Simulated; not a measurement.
# MgF2 (P4_2/mnm): Ti_Mg, q = +2, part 2 of 2

How does the lattice of MgF2 (P4_2/mnm) respond to Ti_Mg at charge +2, and which states lie at the filling edge? The model is a cell of 72 host atoms with 1 Mg taken out and 1 Ti put in.

Plane-wave PAW DFT, PBEsol; relaxation and single points of a defect supercell at fixed charge in a uniform background.

So far: The structure; Relaxation, PBEsol.

## 2. Relaxation, PBEsol (continued)

Level of this step: plane-wave PAW DFT, PBEsol; relaxation of all atoms of a defect supercell at fixed charge in a uniform background; PAW set soft_1.

The steps of the relaxation:

| step | energy less that of the first step (eV) | largest force component (eV/Å) |
| --- | --- | --- |
| 1 | 0.0000 | 2.5587 |
| 2 | -1.8732 | 1.7247 |
| 3 | -3.1118 | 0.5043 |
| 4 | -3.2343 | 0.0500 |
| 5 | -3.2371 | 0.0049 |

The atoms that moved most (Å, from the sites as typed, ahead of the random displacement, the mean shift of all atoms taken out):

| atom | dx | dy | dz | length |
| --- | --- | --- | --- | --- |
| F54 | -0.034 | 0.034 | -0.124 | 0.133 |
| F48 | -0.034 | 0.034 | 0.124 | 0.133 |
| F34 | 0.034 | -0.034 | -0.124 | 0.133 |
| F28 | 0.034 | -0.034 | 0.124 | 0.133 |
| F15 | 0.084 | 0.084 | 0.000 | 0.118 |
| F71 | -0.084 | -0.084 | 0.000 | 0.118 |
| Mg13 | -0.067 | -0.067 | 0.057 | 0.111 |
| Mg61 | 0.067 | 0.067 | -0.056 | 0.110 |

The largest force component ends at 0.0049 eV/Å, within the tolerance of 0.02 eV/Å. The energy fell by 3.24 eV, counted from the randomly displaced start.

Neighbours of Ti68 at the end:

| atom | distance (Å) |
| --- | --- |
| F15 | 1.873 |
| F71 | 1.873 |
| F28 | 1.877 |
| F48 | 1.877 |
| F54 | 1.877 |
| F34 | 1.877 |
| Mg56 | 3.140 |
| Mg62 | 3.140 |

## 3. Levels and charges at this geometry

The relaxed structure is kept and the sampling changed to a 2×2×2 shifted mesh. This run also reports how far each state near the gap is spread.

The sampling is now a 2×2×2 shifted mesh.

Input file qp2.point/input.yaml:

```yaml
crystal:
  checkpoint: "../qp2.relax.run"
  host: checkpoint
total_charge: 2
basis:
  ecutwfc: 420
  xc_grid: 2
hamiltonian:
  xc: pbesol
  pseudopotentials: { kind: paw, paw: { folder: soft_1 }, xc_functional: pbe }
kpoints:
  mp_grid: { grid: [2, 2, 2], shift: [0.5, 0.5, 0.5] }
scf:
  occupations: { method: fermi_dirac, width: 0.01 }
  max_iter: 80
output:
  forces: true
  eigenvalues: true
  charged_corrections:
    epsilon: [2.03, 2.03, 2.06]
    static_epsilon: [5.73, 5.73, 4.84]
    defect_position: [0.5, 0.5, 0.666667]
  eigenstates: { localisation: true }
  populations: true
checkpoint:
  read: "../qp2.relax.run"
  write: "../qp2.point.run"
  compress: false
  write_wavefunctions: false
  write_every: 100000
```

On the command line:

```console
$ dft run input.yaml --threads 4 --pin off --max-ram 15073MiB --backend cpu --events-out ev --progress --plain --runs-dir out
```

Numbers of over 12 decimals in the logs are rounded to 6 here.

What it wrote:

```text
[...]
crystal.checkpoint: the structure is that of <dir>, a `relax` run, at its step 5: its result, under pbesol at a charge of 2 e; 72 atoms read, 0 with a starting moment; crystal.structure_sha256 for this input is
[...]
Crystal: 72 atoms, lattice volume = 791.292 Å³
Basis set: ecut = 420 eV, 15483 PW (Γ), exchange–correlation on 128×128×128 points (8 copies of the dense FFT grid, shifted against one another)
Bands: 360, of which v1, the nominal top of the filled ones, is band 288 counted from 1 (287 counted from 0)
Symmetry: 1 space group operations
[...]
k-points: 4 of 8 (time reversal used)
[...]
Stability of the state it starts from, as read at its close in the unpolarized treatment: not read negative (Ritz values of 1 − χ₀K, real part plus size of imaginary part, from 1.2 to 1.3, by its mixing steps under no symmetry)
[...]
iter 1 solved again at ethr=2.21e-8 eV; its pass at ethr=3.10e-3 eV (dr2=1.27e-4 eV) is discarded
[...]
SCF iter   3: F=-85003.609345 eV  HF=-85003.609345 eV  |F-HF|=1.21e-8  |Δ(HF+E_count)|=   5.15e-7  Δρ=3.19e-6  dr2=4.63e-8  ethr=1.74e-11  ⟨swp⟩=8.0  Hψ=5173  notcnv=0
SCF 1 converged in 3 iterations: F = -85003.609345 eV  dr2 = 4.63e-8
[...]
SCF converged after 3 iterations
Free energy (F): -85003.609345 eV
[...]
Internal energy: -85003.609345 eV  (E = F + TS)
E sigma→0 (E₀):  -85003.609345 eV
Fermi energy:    3.793721 eV
[...]
--- Forces (eV/Å), atoms counted from 1 ---
  atom   1  Mg     0.00106818     0.00005395    -0.00048247
  atom   2  Mg     0.00065587    -0.00068065    -0.00003053
  [... 12 atoms left out ...]
  atom  15  F      0.00160462     0.00163725    -0.00050073
  [... 12 atoms left out ...]
  atom  28  F     -0.00358533     0.00199798    -0.00490487
  [... 5 atoms left out ...]
  atom  34  F     -0.00253271     0.00173797     0.00483111
  atom  35  F     -0.00157179    -0.00023807     0.00047341
  [... 12 atoms left out ...]
  atom  48  F      0.00331324    -0.00342818    -0.00460528
  [... 5 atoms left out ...]
  atom  54  F      0.00306288    -0.00353294     0.00488349
  [... 1 atom left out ...]
  atom  56  Mg     0.00012333    -0.00001078    -0.00268606
  [... 5 atoms left out ...]
  atom  62  Mg     0.00016116    -0.00031350     0.00341284
  [... 5 atoms left out ...]
  atom  68  Ti     0.00052806     0.00073438     0.00040226
  [... 2 atoms left out ...]
  atom  71  F     -0.00106893    -0.00163565    -0.00086713
  [... 1 atom left out ...]
  max |Σ_I F_I| component: 3.92e-5 eV/Å
[...]
F Makov-Payne    = n/a  (the rows are of the electrons' constant alone; dft place-levels tells what screens the charge)
[...]
--- Band table (eV) ---
[...]
[... further k-points left out ...]
--- Löwdin populations: 72 sites ---
  site symbol       q [e]
     0     Mg      8.3400
     1     Mg      8.3386
  [... 12 atoms left out ...]
    14      F      7.5074
  [... 12 atoms left out ...]
    27      F      7.5129
  [... 5 atoms left out ...]
    33      F      7.5129
    34      F      7.7727
  [... 12 atoms left out ...]
    47      F      7.5128
  [... 5 atoms left out ...]
    53      F      7.5129
  [... 1 atom left out ...]
    55     Mg      8.3334
  [... 5 atoms left out ...]
    61     Mg      8.3334
  [... 5 atoms left out ...]
    67     Ti     10.3373
  [... 2 atoms left out ...]
    70      F      7.5074
  [... 1 atom left out ...]
  spilling = 0.004097 (of n_electrons = 576.000000)
```

It took 70 s on 4 threads of Arm Neoverse V2, shared host; peak memory 4.9 GiB.

Under PBEsol at a 2×2×2 shifted mesh the largest force component on this structure is 0.00 eV/Å.

States next to the filling edge at the first k-point, on the run's own zero (eigenstates.tsv). The participation number counts the atoms that a state is spread over, of 72; bands count from 0.

| spin | band | energy (eV) | occupation | participation | largest share on | share |
| --- | --- | --- | --- | --- | --- | --- |
| both | 282 | 2.097 | 2.00 | 24.3 | F70 | 0.05 |
| both | 283 | 2.106 | 2.00 | 24.0 | F24 | 0.09 |
| both | 284 | 2.165 | 2.00 | 32.7 | F69 | 0.05 |
| both | 285 | 2.198 | 2.00 | 19.0 | F60 | 0.08 |
| both | 286 | 2.219 | 2.00 | 18.2 | F4 | 0.08 |
| both | 287 | 2.380 | 2.00 | 31.0 | F24 | 0.06 |
| both | 288 | 5.204 | 0.00 | 1.6 | Ti68 | 0.79 |
| both | 289 | 5.395 | 0.00 | 1.6 | Ti68 | 0.78 |
| both | 290 | 5.400 | 0.00 | 1.7 | Ti68 | 0.77 |
| both | 291 | 7.918 | 0.00 | 1.9 | Ti68 | 0.71 |
| both | 292 | 8.012 | 0.00 | 1.9 | Ti68 | 0.71 |

Under PBEsol at the first k-point of a 2×2×2 shifted mesh, the highest filled state is spread over 31 of 72 atoms, and the lowest empty one, 2.82 eV above it, is spread over 2 of 72 atoms.

Löwdin populations of the atoms near the centre, and their excess over far atoms of the same element, which can also hold differences between inequivalent host sites (the log counts sites from 0):

| atom | distance from the centre (Å) | electrons | excess |
| --- | --- | --- | --- |
| Ti68 | 0.00 | 10.337 | - |
| F15 | 1.87 | 7.507 | -0.265 |
| F71 | 1.87 | 7.507 | -0.265 |
| F28 | 1.88 | 7.513 | -0.260 |
| F48 | 1.88 | 7.513 | -0.260 |
| F34 | 1.88 | 7.513 | -0.260 |
| F54 | 1.88 | 7.513 | -0.260 |
| Mg62 | 3.14 | 8.333 | -0.006 |

From the caveats of place-levels on the PBEsol run of this state at a 2×2×2 shifted mesh, each cut to its opening words:

- charge +2: it parts from the run at its places by a charge that spreads by about 2 Å along one vector (1.6 Å or more is wide), by its potential at epsilon [2.03, 2.03, [...]
- charge +2: its alignment with the host at atomic sites is doubtful: the mean over the far sites moves by +0.1213 eV from their farther parts to their nearer, more than [...]
- charge +2: its displacements don't fall off away from the defect: farther atoms stand 0.019 Å off the host's places

## 4. Outcome

```
charge                                                                 : +2
total moment                                                           : none, the run has no spin polarisation
energy gained in the first finished relaxation of this state as set up : 3.24 eV, from the randomly displaced start
largest displacement from the ideal sites                              : 0.13 Å
neighbours of Ti68                                                     : F 1.87, F 1.87, F 1.88, F 1.88, F 1.88, F 1.88 Å
move of Ti68 off its site                                              : 0.00 Å
highest filled state at the first k-point                              : spread over 31 of 72 atoms
lowest empty state at the first k-point                                : 2.82 eV above it, spread over 2 of 72 atoms
```

**Reading.** At charge +2 the cell relaxes by 3.24 eV from its start (a figure that depends in part on that start) in its first finished relaxation; after the last one (PBEsol) atoms stand up to 0.13 Å from the ideal sites; at the first k-point the highest filled state is spread over 31 of 72 atoms and the lowest empty one lies 2.82 eV above it. place-levels (PBEsol) holds charge +2 at 0 μB, and puts (+2/+1) at 2.40 eV above the valence top, with a gap of 6.89 eV. The energy fell by 3.237 eV from the randomly displaced start; against the sites as typed, F54 ends farthest off, by 0.13 Å, once the mean shift is taken out. Against a neutral run at the same places, place-levels reads the difference in charge as wide (1.97 Å where it is widest against the cell, wide from 1.59 Å); the carrier so read can be that of either run. Limits: PBEsol makes the gap too small and tends to spread out bound carriers.

[Logs are printed without paths, hosts, clocks, repeated set-up lines and the standing remarks that a program may print on its own settings, such as how far it seeks lower states.]

[Hosts, paths, dates, database ids (printed as entryN), source tags and the programs' standing remarks are cut or masked in the printed files.]

[A defect's name tells the site on which it was built; relaxed atoms can leave that site.]

[For some hosts the program warned that the k-mesh of the response run may be too coarse for force constants and the static dielectric constant; such warnings are not shown here.]
